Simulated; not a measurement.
# La_Th in ThBr4 (I4_1/amd), charge −1, part 2 of 2

One charge state (−1) of a substitutional impurity in ThBr4 (I4_1/amd), run in a cell of 80 host atoms with 1 Th taken out and 1 La put in.

Plane-wave PAW DFT, PBEsol; relaxation and single points of a defect supercell at fixed charge in a uniform background.

So far: Starting point; Relaxing the atoms, PBEsol.

## Step 3: Levels and charges at this geometry

Level of this step: plane-wave PAW DFT, PBEsol; single point of a supercell at fixed charge in a uniform background; PAW set soft_1.

The energy is taken again at one point at (¼, ¼, ¼), on the same structure. This run also reports how far each state near the gap is spread.

The sampling is now one point at (¼, ¼, ¼).

qm1.semi/input.yaml reads:

```yaml
crystal:
  checkpoint: "../qm1.relax.run"
  host: checkpoint
total_charge: -1
basis:
  ecutwfc: 420
  xc_grid: 2
hamiltonian:
  xc: pbesol
  pseudopotentials: { kind: paw, paw: { folder: soft_1 }, xc_functional: pbe }
kpoints:
  mp_grid: { grid: [1, 1, 1], shift: [0.25, 0.25, 0.25] }
scf:
  occupations: { method: fixed }
  max_iter: 100
output:
  forces: true
  charged_corrections:
    epsilon: [4.85, 4.85, 4.38]
    static_epsilon: [12.45, 12.45, 7.43]
    defect_position: [0.5, 0.5, 0.5]
  eigenvalues: true
  eigenstates: { localisation: true }
  populations: true
checkpoint:
  read: "../qm1.relax.run"
  write: "../qm1.semi.run"
  compress: false
  write_wavefunctions: false
  write_every: 100000
```

The run is started by

```
$ dft run input.yaml --threads 4 --pin off --max-ram 17899MiB --backend cpu --events-out ev --progress --plain --runs-dir out
```

Numbers of over 12 decimals in the logs are rounded to 6 here.

Log:

```text
[...]
crystal.checkpoint: the structure is that of <dir>, a `relax` run, at its step 5: its result, under pbesol at a charge of -1 e; 80 atoms read, 0 with a starting moment; crystal.structure_sha256 for this input is
Th: projections on atomic orbitals take those of the free atom [Xe 4f14 5d10] 5f0 6s2 6p6 6d2 7s2, of charge +0.00 (hamiltonian.pseudopotentials.projection_atoms); [...]
La: projections on atomic orbitals take those of the free atom [Kr 4d10] 4f0 5s2 5p6 5d1 6s2, of charge +0.00 (hamiltonian.pseudopotentials.projection_atoms); the dataset's partial waves leave at most 1.9e-5 of an orbital's norm unspanned inside its sphere
[...]
Crystal: 80 atoms, lattice volume = 2517.505 Å³
Basis set: ecut = 420 eV, 49135 PW (Γ), exchange–correlation on 200×200×200 points (8 copies of the dense FFT grid, shifted against one another)
Bands: 400, of which v1, the nominal top of the filled ones, is band 320 counted from 1 (319 counted from 0)
Symmetry: 1 space group operations
[...]
k-points: 1
[...]
iter 1 solved again at ethr=4.20e-7 eV; its pass at ethr=3.10e-3 eV (dr2=2.69e-3 eV) is discarded
[...]
SCF iter   6: F=-377353.599720 eV  HF=-377353.599720 eV  |F-HF|=3.07e-8  |Δ(HF+E_count)|=   2.41e-7  Δρ=8.26e-7  dr2=3.79e-8  ethr=1.56e-11  ⟨swp⟩=14.0  Hψ=2136  notcnv=0
SCF 1 converged in 6 iterations: F = -377353.599720 eV  dr2 = 3.79e-8
[...]
SCF converged after 6 iterations
Free energy (F): -377353.599720 eV
[...]
Internal energy: -377353.599720 eV  (E = F + TS)
E sigma→0 (E₀):  -377353.599720 eV
Fermi energy:    4.338188 eV
[...]
--- Forces (eV/Å), atoms counted from 1 ---
  atom   1  Th    -0.01014519     0.00098793    -0.00074326
  atom   2  Th     0.00119146    -0.00286877    -0.00036898
  [... 6 atoms left out ...]
  atom   9  Br     0.00015955    -0.00838728     0.01283446
  atom  10  Br     0.01764550     0.00088451     0.00969739
  [... 3 atoms left out ...]
  atom  14  Br    -0.01760546     0.00010248     0.00946319
  [... 33 atoms left out ...]
  atom  48  Br    -0.01023030     0.00144394    -0.01284512
  [... 4 atoms left out ...]
  atom  53  Br    -0.00062562     0.00934418     0.01170574
  [... 13 atoms left out ...]
  atom  67  Br    -0.00112777     0.01925984    -0.00968651
  [... 4 atoms left out ...]
  atom  72  La    -0.00004185    -0.00046997     0.00012347
  [... 2 atoms left out ...]
  atom  75  Br     0.00948982    -0.00066830    -0.01317983
  atom  76  Br     0.00067914    -0.01799825    -0.00980059
  [... 4 atoms left out ...]
  max |Σ_I F_I| component: 8.94e-7 eV/Å
[...]
F Makov-Payne    = n/a  (the rows are of the electrons' constant alone; dft place-levels tells what screens the charge)
[...]
--- Band table (eV) ---
[...]
--- Löwdin populations: 80 sites ---
  site symbol       q [e]
     0     Th     11.5084
     1     Th     11.5064
  [... 6 atoms left out ...]
     8     Br      7.1390
     9     Br      7.1262
  [... 3 atoms left out ...]
    13     Br      7.1263
  [... 33 atoms left out ...]
    47     Br      7.1391
  [... 4 atoms left out ...]
    52     Br      7.1391
  [... 13 atoms left out ...]
    66     Br      7.1261
  [... 4 atoms left out ...]
    71     La     10.5259
  [... 2 atoms left out ...]
    74     Br      7.1391
    75     Br      7.1265
  [... 4 atoms left out ...]
  spilling = 0.003137 (of n_electrons = 640.000000)
```

Run time: 96 s. Hardware: 4 threads of Arm Neoverse V2, shared host; peak memory 5 GiB; 6.2 min of CPU time.

Under PBEsol at one point at (¼, ¼, ¼) the largest force component on this structure is 0.02 eV/Å.

From eigenstates.tsv, first k-point; energies on the run's zero. The participation number counts the atoms that a state is spread over, of 80; bands count from 0.

```
spin  band  energy (eV)  occupation  participation  largest share on  share
both   314        4.138        2.00           54.3               Br9   0.04
both   315        4.212        2.00           19.6               Br9   0.09
both   316        4.281        2.00           45.4              Br37   0.04
both   317        4.305        2.00           50.4              Br16   0.04
both   318        4.318        2.00           37.4               Br9   0.06
both   319        4.338        2.00           36.8              Br67   0.06
both   320        7.543        0.00           18.0              Th41   0.09
both   321        7.544        0.00           10.9              Th12   0.25
both   322        7.549        0.00           18.3              Th12   0.10
both   323        7.567        0.00           19.2              Th11   0.09
both   324        7.585        0.00           15.0              Th12   0.11
```

Under PBEsol at one point at (¼, ¼, ¼), the highest filled state is spread over 37 of 80 atoms, and the lowest empty one, 3.21 eV above it, is spread over 18 of 80 atoms.

Valence electrons by atom (Löwdin), nearest atoms first, with the excess over far atoms of the same element, which can also hold differences between inequivalent host sites (the log counts sites from 0):

```
atom  distance from the centre (Å)  electrons  excess
La72                          0.01     10.526       -
 Br9                          2.92      7.139   0.033
Br48                          2.93      7.139   0.033
Br75                          2.93      7.139   0.033
Br53                          2.93      7.139   0.033
Br10                          3.14      7.126   0.020
Br14                          3.14      7.126   0.020
Br67                          3.15      7.126   0.020
```

From the caveats of place-levels on the PBEsol run of this state at one point at (¼, ¼, ¼), each cut to its opening words:

- charge −1: how wide its charge is, is not read beside other atoms or cores, and a band state would take no correction
- charge −1: its displacements don't fall off away from the defect: farther atoms stand 0.012 Å off the host's places

## Step 4: Summary of results

```json
{"charge": "−1", "total moment": "none, the run has no spin polarisation", "energy gained in the first finished relaxation of this state as set up": "0.85 eV, from the randomly displaced start", "largest displacement from the ideal sites": "0.09 Å", "neighbours of La72": "Br 2.93, Br 2.93, Br 2.93, Br 2.93, Br 3.15, Br 3.15, Br 3.15, Br 3.15 Å", "correction by place-levels, image charge and alignment (PBEsol)": "0.16 eV", "move of La72 off its site": "0.00 Å", "highest filled state at the first k-point": "spread over 37 of 80 atoms", "lowest empty state at the first k-point": "3.21 eV above it, spread over 18 of 80 atoms"}
```

At charge −1 the cell relaxes by 0.85 eV from its start (a figure that depends in part on that start) in its first finished relaxation; after the last one (PBEsol) atoms stand up to 0.09 Å from the ideal sites; at the first k-point the highest filled state is spread over 37 of 80 atoms and the lowest empty one lies 3.21 eV above it. place-levels (PBEsol) holds charge −1 at 0 μB, and puts (0/−1) at 0.00 eV (with band filling) above the valence top, with a gap of 2.91 eV. The energy fell by 0.845 eV from the randomly displaced start; against the sites as typed, Br76 ends farthest off, by 0.09 Å, once the mean shift is taken out. Keep in mind: one k-point off the zone centre stands for the whole zone; PBEsol makes the gap too small and tends to spread out bound carriers; spin–orbit coupling, which can matter with heavy atoms, is left out.

[Logs are printed without paths, hosts, clocks, repeated set-up lines and the standing remarks that a program may print on its own settings, such as how far it seeks lower states.]

[Hosts, paths, dates, database ids (printed as entryN), source tags and the programs' standing remarks are cut or masked in the printed files.]

[A defect's name tells the site on which it was built; relaxed atoms can leave that site.]

[For some hosts the program warned that the k-mesh of the response run may be too coarse for force constants and the static dielectric constant; such warnings are not shown here.]
